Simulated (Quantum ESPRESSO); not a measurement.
**BeSe: deformation potentials from strained cells**

Wanted: volume and shear deformation potentials of BeSe, with elastic constants from the same runs. The cell was relaxed beforehand at this level; its volume lies 0.9 % over that of the starting entry.

Calculated with Quantum ESPRESSO 7.5; DFT LDA, scalar-relativistic, plane waves, GBRV ultrasoft pseudopotentials.

The database entry behind the starting cell differs from later determinations by our own check (about 1.3 % short), so it need not match the best structure at ambient conditions.

**1. Set-up**

The structure is cubic, space group F-43m (No. 216). Conventional cell: a = 5.085 Å, b = 5.085 Å, c = 5.085 Å, α = 90.00°, β = 90.00°, γ = 90.00°. Nearest to Be lie 4 Se at 2.20 Å. Se has 4 Be at 2.20 Å nearest. Farther neighbours and most contacts between anions are not listed.

Structure file:

```cif
data_structure
_symmetry_space_group_name_H-M 'P 1'
_symmetry_Int_Tables_number 1
_cell_length_a 3.5953
_cell_length_b 3.5953
_cell_length_c 3.5953
_cell_angle_alpha 60.000
_cell_angle_beta 60.000
_cell_angle_gamma 60.000
_cell_volume 32.86
loop_
_atom_site_label
_atom_site_type_symbol
_atom_site_fract_x
_atom_site_fract_y
_atom_site_fract_z
_atom_site_occupancy
Be1 Be 0.00000 0.00000 0.00000 1
Se2 Se 0.25000 0.25000 0.25000 1
```

**2. Ground state**

The self-consistent density of the unstrained cell, on which its band runs build.

Contents of scf.in:

```
&control
   calculation = 'scf'
   prefix = 'x'
   outdir = './tmp'
   pseudo_dir = './pseudo'
   tprnfor = .true.
   tstress = .true.
/
&system
   ibrav = 0
   nat = 2
   ntyp = 2
   ecutwfc = 45.0
   ecutrho = 270.0
   occupations = 'fixed'
   nbnd = 7
/
&electrons
   conv_thr = 1.0d-12
   mixing_beta = 0.7
   electron_maxstep = 100
/
ATOMIC_SPECIES
 Be      9.0122  Be.upf
 Se     78.9710  Se.upf
CELL_PARAMETERS angstrom
     0.000000000    2.542290231    2.542290231
     2.542290231    0.000000000    2.542290231
     2.542290231    2.542290231    0.000000000
ATOMIC_POSITIONS crystal
 Be     0.000000000   0.000000000   0.000000000
 Se     0.250000000   0.250000000   0.250000000
K_POINTS automatic
 8 8 8 0 0 0
```

Command:

```console
$ OMP_NUM_THREADS=1 mpirun -n 4 pw.x -nk 4 -in scf.in > scf.out
```

Log:

```text
Program PWSCF v.7.5

     This program is part of the open-source Quantum ESPRESSO suite
     for quantum simulation of materials; please cite
         "P. Giannozzi et al., J. Phys.:Condens. Matter 21 395502 (2009);
         "P. Giannozzi et al., J. Phys.:Condens. Matter 29 465901 (2017);
         "P. Giannozzi et al., J. Chem. Phys. 152 154105 (2020);
     in publications or presentations arising from this work. More details at

     Message from routine setup:
[...]
Total force =     0.000000     Total SCF correction =     0.000000

     Computing stress (Cartesian axis) and pressure

          total   stress  (Ry/bohr**3)                   (kbar)     P=        0.04
   0.00000025   0.00000000   0.00000000            0.04        0.00        0.00
   0.00000000   0.00000025   0.00000000            0.00        0.04        0.00
   0.00000000   0.00000000   0.00000025            0.00        0.00        0.04

     Writing all to output data dir ./tmp/x.save/ :
     XML data file, charge density, pseudopotentials, collected wavefunctions

   JOB DONE.
[key lines of the parts left out:]
!    total energy              =     -71.30279524 Ry
convergence has been achieved in   8 iterations
```

The job ended after 2.5 s (4 MPI ranks of Arm Neoverse V2, shared host; peak memory 0.08 GiB).

This step gave:

- free energy: -970.1240 eV
- energy per atom: -485.0620 eV
- volume per atom: 16.43 Å³
- pressure: 0.004 GPa
- gap on the ground-state mesh: 2.392 eV

At this level the gap is 2.39 eV on the k-mesh of the self-consistent run, which can miss the band edges.

**3. Effective masses**

Central differences along 13 directions give the curvature at each extremum. Two step lengths are used, which the caption names.

Contents of bands.in:

```
&control
  verbosity = 'high'
   calculation = 'bands'
   prefix = 'x'
   outdir = './tmp'
   pseudo_dir = './pseudo'
/
&system
  nbnd = 13
   ibrav = 0
   nat = 2
   ntyp = 2
   ecutwfc = 45.0
   ecutrho = 270.0
   occupations = 'fixed'
/
&electrons
  diago_full_acc = .true.
  diago_thr_init = 1.0d-9
   conv_thr = 1.0d-12
   mixing_beta = 0.7
   electron_maxstep = 100
/
ATOMIC_SPECIES
 Be      9.0122  Be.upf
 Se     78.9710  Se.upf
CELL_PARAMETERS angstrom
     0.000000000    2.542290231    2.542290231
     2.542290231    0.000000000    2.542290231
     2.542290231    2.542290231    0.000000000
ATOMIC_POSITIONS crystal
 Be     0.000000000   0.000000000   0.000000000
 Se     0.250000000   0.250000000   0.250000000
K_POINTS crystal
 106
   0.000000000 -0.500000000 -0.500000000 1
   0.000000000 -0.483815278 -0.483815278 1
   0.016184722 -0.500000000 -0.483815278 1
   0.016184722 -0.483815278 -0.500000000 1
   0.011444327 -0.488555673 -0.477111346 1
  -0.011444327 -0.488555673 -0.500000000 1
   0.011444327 -0.477111346 -0.488555673 1
  -0.011444327 -0.500000000 -0.488555673 1
      [... 98 more points cut here ...]
```

Command:

```console
$ OMP_NUM_THREADS=1 mpirun -n 4 pw.x -nk 4 -in bands.in > bands.out
```

Log:

```text
[banner, memory and clock lines left out]
Program PWSCF v.7.5

     Atomic positions and unit cell read from directory:
     ./tmp/x.save/

     Message from routine setup:
     using ibrav=0 with symmetry is DISCOURAGED, use correct ibrav instead

     G-vector sticks info

     bravais-lattice index     =            0
     lattice parameter (alat)  =       6.7942  a.u.
     unit-cell volume          =     221.7696 (a.u.)^3
     number of atoms/cell      =            2
     number of atomic types    =            2
     number of electrons       =        10.00
[...]
k =-0.7071 0.0229-0.0000 (  1126 PWs)   bands (ev):

   -92.2813  -6.5683   0.3538   2.7899   2.7910   8.0117   9.7550  17.4294
    17.4419  20.4248  20.4294  22.0964  22.2116

          k =-0.7071 0.0000 0.0229 (  1126 PWs)   bands (ev):

   -92.2813  -6.5683   0.3538   2.7899   2.7910   8.0117   9.7550  17.4294
    17.4419  20.4248  20.4294  22.0964  22.2116

     [... levels at further points cut ...]
          k = 0.0099-0.0099-0.0099 (  1139 PWs)   bands (ev):

   -92.2814  -8.4703   5.5731   5.5932   5.5932  10.0286  10.5436  10.5436
    10.5531  17.6585  18.2882  18.2882  20.1251

     XML data file, pseudopotentials, collected wavefunctions
```

The job ended after 7.8 s (4 MPI ranks; peak memory 0.09 GiB).

This step gave:

```yaml
gap: 2.392 eV
least_direct_gap_at_the_extrema: 4.423 eV
```

Principal masses from central differences at 0.008 and 0.03 1/Å; none where several bands meet, where no mass tensor could be fitted or where the gap at the point is too small for a parabola; 0.04 and 0.08 1/Å away from Γ, extrapolated to zero step, since the plane-wave count jumps with k. Band extrema:

```csv
band,point,k1,k2,k3,valleys in the zone,degeneracy,E - E_VBM (eV),direct gap there (eV),m1 (m_e),m2 (m_e),m3 (m_e),DOS mass of one valley (m_e),conductivity mass (m_e),non-parabolicity (1/eV)
conduction,X,0,-0.5,-0.5,3,1,2.392,5.188,0.257,0.257,0.832,0.38,0.334,-
valence,Γ,0,0,0,1,3,0,4.423,-,-,-,-,-,-
```

The refined gap is 2.392 eV, within a few meV of the value on the ground-state mesh. The valence top is threefold here, which spin–orbit coupling would split.

**4. Ground state of the strained cell: uniform, +1 %**

Uniform scaling of the cell gives the volume potentials and the stiffness against it.

The cell differs from the one that the last finished run ended in (a 3.595 → 3.631 Å, b 3.595 → 3.631 Å, c 3.595 → 3.631 Å).

Changes to scf.in since step 2:

```diff
@@ -18,3 +18,3 @@
 &electrons
-   conv_thr = 1.0d-12
+   conv_thr = 1.0d-10
    mixing_beta = 0.7
@@ -26,5 +26,5 @@
 CELL_PARAMETERS angstrom
-     0.000000000    2.542290231    2.542290231
-     2.542290231    0.000000000    2.542290231
-     2.542290231    2.542290231    0.000000000
+     0.000000000    2.567713133    2.567713133
+     2.567713133    0.000000000    2.567713133
+     2.567713133    2.567713133    0.000000000
 ATOMIC_POSITIONS crystal
@@ -33,2 +33,2 @@
 K_POINTS automatic
- 8 8 8 0 0 0
+ 6 6 6 0 0 0
```

Command:

```console
$ OMP_NUM_THREADS=1 mpirun -n 4 pw.x -nk 4 -in scf.in > scf.out
```

Log:

```text
[banner, memory and clock lines left out]
Program PWSCF v.7.5

     Message from routine setup:
     using ibrav=0 with symmetry is DISCOURAGED, use correct ibrav instead

     G-vector sticks info

     bravais-lattice index     =            0
     lattice parameter (alat)  =       6.8622  a.u.
     unit-cell volume          =     228.4894 (a.u.)^3
     number of atoms/cell      =            2
     number of atomic types    =            2
     number of electrons       =        10.00
[...]
atom    2 type  2   force =     0.00000000    0.00000000    0.00000000

     Total force =     0.000000     Total SCF correction =     0.000000

     Computing stress (Cartesian axis) and pressure

          total   stress  (Ry/bohr**3)                   (kbar)     P=      -23.26
  -0.00015815   0.00000000  -0.00000000          -23.26        0.00       -0.00
   0.00000000  -0.00015815   0.00000000            0.00      -23.26        0.00
   0.00000000  -0.00000000  -0.00015815            0.00       -0.00      -23.26

     XML data file, charge density, pseudopotentials, collected wavefunctions
[key lines of the parts left out:]
!    total energy              =     -71.30194824 Ry
convergence has been achieved in   7 iterations
```

The job ended after 1.8 s (4 MPI ranks; peak memory 0.25 GiB).

A gap read on the k-mesh alone can miss the band edges.

**5. Strained cell: uniform, +1 %**

The levels at the band extrema in this cell.

Contents of bands.in:

```
&control
  verbosity = 'high'
   calculation = 'bands'
   prefix = 'x'
   outdir = './tmp'
   pseudo_dir = './pseudo'
/
&system
  nbnd = 13
   ibrav = 0
   nat = 2
   ntyp = 2
   ecutwfc = 45.0
   ecutrho = 270.0
   occupations = 'fixed'
/
&electrons
  diago_full_acc = .true.
  diago_thr_init = 1.0d-9
   conv_thr = 1.0d-10
   mixing_beta = 0.7
   electron_maxstep = 100
/
ATOMIC_SPECIES
 Be      9.0122  Be.upf
 Se     78.9710  Se.upf
CELL_PARAMETERS angstrom
     0.000000000    2.567713133    2.567713133
     2.567713133    0.000000000    2.567713133
     2.567713133    2.567713133    0.000000000
ATOMIC_POSITIONS crystal
 Be     0.000000000   0.000000000   0.000000000
 Se     0.250000000   0.250000000   0.250000000
K_POINTS crystal
 4
   0.000000000  0.500000000  0.500000000 1
   0.500000000  0.000000000  0.500000000 1
   0.500000000  0.500000000  0.000000000 1
   0.000000000  0.000000000  0.000000000 1
```

Command:

```console
$ OMP_NUM_THREADS=1 mpirun -n 4 pw.x -nk 4 -in bands.in > bands.out
```

Log:

```text
[banner, memory and clock lines left out]
Program PWSCF v.7.5

     Atomic positions and unit cell read from directory:
     ./tmp/x.save/

     Message from routine setup:
     using ibrav=0 with symmetry is DISCOURAGED, use correct ibrav instead

     G-vector sticks info

     bravais-lattice index     =            0
     lattice parameter (alat)  =       6.8622  a.u.
     unit-cell volume          =     228.4894 (a.u.)^3
     number of atoms/cell      =            2
     number of atomic types    =            2
     number of electrons       =        10.00
[...]
16.8657  19.7394  19.8482  21.6350  21.6350

          k = 0.0000 0.7071 0.0000 (  1162 PWs)   bands (ev):

   -92.7041  -6.8234   0.1586   2.5607   2.5607   7.7024   9.4021  16.8657
    16.8657  19.7394  19.8482  21.6350  21.6350

          k = 0.0000 0.0000 0.7071 (  1162 PWs)   bands (ev):

   -92.7041  -6.8234   0.1586   2.5607   2.5607   7.7024   9.4021  16.8657
    16.8657  19.7394  19.8482  21.6350  21.6350

          k = 0.0000 0.0000 0.0000 (  1211 PWs)   bands (ev):

   -92.7042  -8.6235   5.2486   5.2486   5.2486   9.4494  10.1941  10.1941
    10.1941  17.1375  17.8754  17.8754  19.6723

     XML data file, pseudopotentials, collected wavefunctions
```

Elapsed: 1.1 s, on 4 MPI ranks; peak memory 0.25 GiB.

From the highest filled level of the list; bands 1 to 5 are filled. Levels at the listed points:

```csv
k1,k2,k3,band 3 (eV),band 4 (eV),band 5 (eV),band 6 (eV),band 7 (eV),band 8 (eV)
0,0.5,0.5,-5.09,-2.688,-2.688,2.454,4.154,11.62
0.5,0,0.5,-5.09,-2.688,-2.688,2.454,4.154,11.62
0.5,0.5,0,-5.09,-2.688,-2.688,2.454,4.154,11.62
0,0,0,0,0,0,4.201,4.946,4.946
```

**6. Ground state of the strained cell: uniform, -1 %**

The opposite sign, so that central differences cancel the even orders.

The cell differs from the one that the last finished run ended in (a 3.631 → 3.559 Å, b 3.631 → 3.559 Å, c 3.631 → 3.559 Å).

Changes to scf.in since step 4:

```diff
@@ -26,5 +26,5 @@
 CELL_PARAMETERS angstrom
-     0.000000000    2.567713133    2.567713133
-     2.567713133    0.000000000    2.567713133
-     2.567713133    2.567713133    0.000000000
+     0.000000000    2.516867329    2.516867329
+     2.516867329    0.000000000    2.516867329
+     2.516867329    2.516867329    0.000000000
 ATOMIC_POSITIONS crystal
```

Command:

```console
$ OMP_NUM_THREADS=1 mpirun -n 4 pw.x -nk 4 -in scf.in > scf.out
```

Log:

```text
[banner, memory and clock lines left out]
Program PWSCF v.7.5

     Message from routine setup:
     using ibrav=0 with symmetry is DISCOURAGED, use correct ibrav instead

     G-vector sticks info

     bravais-lattice index     =            0
     lattice parameter (alat)  =       6.7263  a.u.
     unit-cell volume          =     215.1828 (a.u.)^3
     number of atoms/cell      =            2
     number of atomic types    =            2
     number of electrons       =        10.00
[...]
atom    2 type  2   force =     0.00000000    0.00000000   -0.00000000

     Total force =     0.000000     Total SCF correction =     0.000000

     Computing stress (Cartesian axis) and pressure

          total   stress  (Ry/bohr**3)                   (kbar)     P=       27.38
   0.00018613   0.00000000   0.00000000           27.38        0.00        0.00
  -0.00000000   0.00018613   0.00000000           -0.00       27.38        0.00
   0.00000000   0.00000000   0.00018613            0.00        0.00       27.38

     XML data file, charge density, pseudopotentials, collected wavefunctions
[key lines of the parts left out:]
!    total energy              =     -71.30183690 Ry
convergence has been achieved in   8 iterations
```

It took 1.8 s on 4 MPI ranks; peak memory 0.25 GiB; 7 s of CPU time.

The run ends at a pressure of 2.74 GPa.

**7. Strained cell: uniform, -1 %**

Changes to bands.in since step 5:

```diff
@@ -27,5 +27,5 @@
 CELL_PARAMETERS angstrom
-     0.000000000    2.567713133    2.567713133
-     2.567713133    0.000000000    2.567713133
-     2.567713133    2.567713133    0.000000000
+     0.000000000    2.516867329    2.516867329
+     2.516867329    0.000000000    2.516867329
+     2.516867329    2.516867329    0.000000000
 ATOMIC_POSITIONS crystal
```

Command:

```console
$ OMP_NUM_THREADS=1 mpirun -n 4 pw.x -nk 4 -in bands.in > bands.out
```

Log:

```text
[banner, memory and clock lines left out]
Program PWSCF v.7.5

     Atomic positions and unit cell read from directory:
     ./tmp/x.save/

     Message from routine setup:
     using ibrav=0 with symmetry is DISCOURAGED, use correct ibrav instead

     G-vector sticks info

     bravais-lattice index     =            0
     lattice parameter (alat)  =       6.7263  a.u.
     unit-cell volume          =     215.1828 (a.u.)^3
     number of atoms/cell      =            2
     number of atomic types    =            2
     number of electrons       =        10.00
[...]
18.0772  21.1285  21.2409  22.7558  22.7558

          k = 0.0000 0.7071 0.0000 (  1106 PWs)   bands (ev):

   -91.8493  -6.2987   0.5515   3.0526   3.0526   8.2847  10.0808  18.0772
    18.0772  21.1285  21.2409  22.7558  22.7558

          k = 0.0000 0.0000 0.7071 (  1106 PWs)   bands (ev):

   -91.8493  -6.2987   0.5515   3.0526   3.0526   8.2847  10.0808  18.0772
    18.0772  21.1285  21.2409  22.7558  22.7558

          k = 0.0000 0.0000 0.0000 (  1067 PWs)   bands (ev):

   -91.8493  -8.3120   5.9639   5.9639   5.9639  10.6154  10.8953  10.8953
    10.8953  18.1921  18.7775  18.7775  20.6064

     XML data file, pseudopotentials, collected wavefunctions
```

The job ended after 1.1 s (4 MPI ranks; peak memory 0.25 GiB; 4.1 s of CPU time).

From the highest filled level of the list; bands 1 to 5 are filled. Levels at the listed points:

```csv
k1,k2,k3,band 3 (eV),band 4 (eV),band 5 (eV),band 6 (eV),band 7 (eV),band 8 (eV)
0,0.5,0.5,-5.412,-2.911,-2.911,2.321,4.117,12.11
0.5,0,0.5,-5.412,-2.911,-2.911,2.321,4.117,12.11
0.5,0.5,0,-5.412,-2.911,-2.911,2.321,4.117,12.11
0,0,0,0,0,0,4.652,4.931,4.931
```

**8. Ground state of the strained cell: along z, +1 %**

A stretch along z lowers the symmetry: it can split degenerate edges and shift valleys on the z axis against those on x and y.

The cell differs from the one that the last finished run ended in (a 3.559 → 3.613 Å, b 3.559 → 3.613 Å, c 3.559 → 3.595 Å, γ 60.0 → 59.7°).

Changes to scf.in since step 6:

```diff
@@ -26,5 +26,5 @@
 CELL_PARAMETERS angstrom
-     0.000000000    2.516867329    2.516867329
-     2.516867329    0.000000000    2.516867329
-     2.516867329    2.516867329    0.000000000
+     0.000000000    2.542290231    2.567713133
+     2.542290231    0.000000000    2.567713133
+     2.542290231    2.542290231    0.000000000
 ATOMIC_POSITIONS crystal
```

Command:

```console
$ OMP_NUM_THREADS=1 mpirun -n 4 pw.x -nk 4 -in scf.in > scf.out
```

Log:

```text
[banner, memory and clock lines left out]
Program PWSCF v.7.5

     Message from routine setup:
     using ibrav=0 with symmetry is DISCOURAGED, use correct ibrav instead

     G-vector sticks info

     bravais-lattice index     =            0
     lattice parameter (alat)  =       6.8283  a.u.
     unit-cell volume          =     223.9873 (a.u.)^3
     number of atoms/cell      =            2
     number of atomic types    =            2
     number of electrons       =        10.00
[...]
atom    2 type  2   force =     0.00000000    0.00000000    0.00000000

     Total force =     0.000000     Total SCF correction =     0.000000

     Computing stress (Cartesian axis) and pressure

          total   stress  (Ry/bohr**3)                   (kbar)     P=       -7.76
  -0.00003413  -0.00000000  -0.00000000           -5.02       -0.00       -0.00
  -0.00000000  -0.00003413   0.00000000           -0.00       -5.02        0.00
   0.00000000  -0.00000000  -0.00008995            0.00       -0.00      -13.23

     XML data file, charge density, pseudopotentials, collected wavefunctions
[key lines of the parts left out:]
!    total energy              =     -71.30237398 Ry
convergence has been achieved in   7 iterations
```

Run time: 2.4 s. Hardware: 4 MPI ranks; peak memory 0.25 GiB.

The run ends at a pressure of -0.78 GPa.

**9. Strained cell: along z, +1 %**

Changes to bands.in since step 7:

```diff
@@ -27,5 +27,5 @@
 CELL_PARAMETERS angstrom
-     0.000000000    2.516867329    2.516867329
-     2.516867329    0.000000000    2.516867329
-     2.516867329    2.516867329    0.000000000
+     0.000000000    2.542290231    2.567713133
+     2.542290231    0.000000000    2.567713133
+     2.542290231    2.542290231    0.000000000
 ATOMIC_POSITIONS crystal
```

Command:

```console
$ OMP_NUM_THREADS=1 mpirun -n 4 pw.x -nk 4 -in bands.in > bands.out
```

Log:

```text
[banner, memory and clock lines left out]
Program PWSCF v.7.5

     Atomic positions and unit cell read from directory:
     ./tmp/x.save/

     Message from routine setup:
     using ibrav=0 with symmetry is DISCOURAGED, use correct ibrav instead

     G-vector sticks info

     bravais-lattice index     =            0
     lattice parameter (alat)  =       6.8283  a.u.
     unit-cell volume          =     223.9873 (a.u.)^3
     number of atoms/cell      =            2
     number of atomic types    =            2
     number of electrons       =        10.00
[...]
17.2631  20.2566  20.2703  21.9852  22.0029

          k = 0.0000 0.7107 0.0000 (  1150 PWs)   bands (ev):

   -92.4238  -6.6386   0.3083   2.6874   2.7034   7.8691   9.5927  17.2575
    17.2631  20.2566  20.2703  21.9852  22.0029

          k = 0.0000 0.0000 0.7036 (  1138 PWs)   bands (ev):

   -92.4237  -6.6794   0.2429   2.7726   2.7726   7.9401   9.6883  17.2524
    17.2524  20.1601  20.2343  22.0225  22.0225

          k = 0.0000 0.0000 0.0000 (  1139 PWs)   bands (ev):

   -92.4238  -8.5213   5.4434   5.4997   5.4997   9.8281  10.4172  10.4172
    10.4372  17.4826  18.0471  18.2888  19.7883

     XML data file, pseudopotentials, collected wavefunctions
```

The job ended after 1.1 s (4 MPI ranks; peak memory 0.25 GiB).

From the highest filled level of the list; bands 1 to 5 are filled. Levels at the listed points:

```csv
k1,k2,k3,band 3 (eV),band 4 (eV),band 5 (eV),band 6 (eV),band 7 (eV),band 8 (eV)
0,0.5,0.5,-5.191,-2.812,-2.796,2.369,4.093,11.76
0.5,0,0.5,-5.191,-2.812,-2.796,2.369,4.093,11.76
0.5,0.5,0,-5.257,-2.727,-2.727,2.44,4.189,11.75
0,0,0,-0.0562,0,0,4.328,4.918,4.918
```

(Part 1 of 2 ends here.)

[Launcher and loader lines and one remark on files are left out of these logs.]

[Logs are printed without paths, hosts, clocks, repeated set-up lines and the standing remarks that a program may print on its own settings, such as how far it seeks lower states.]

[Hosts, paths, dates, database ids (printed as entryN), source tags and the programs' standing remarks are cut or masked in the printed files.]
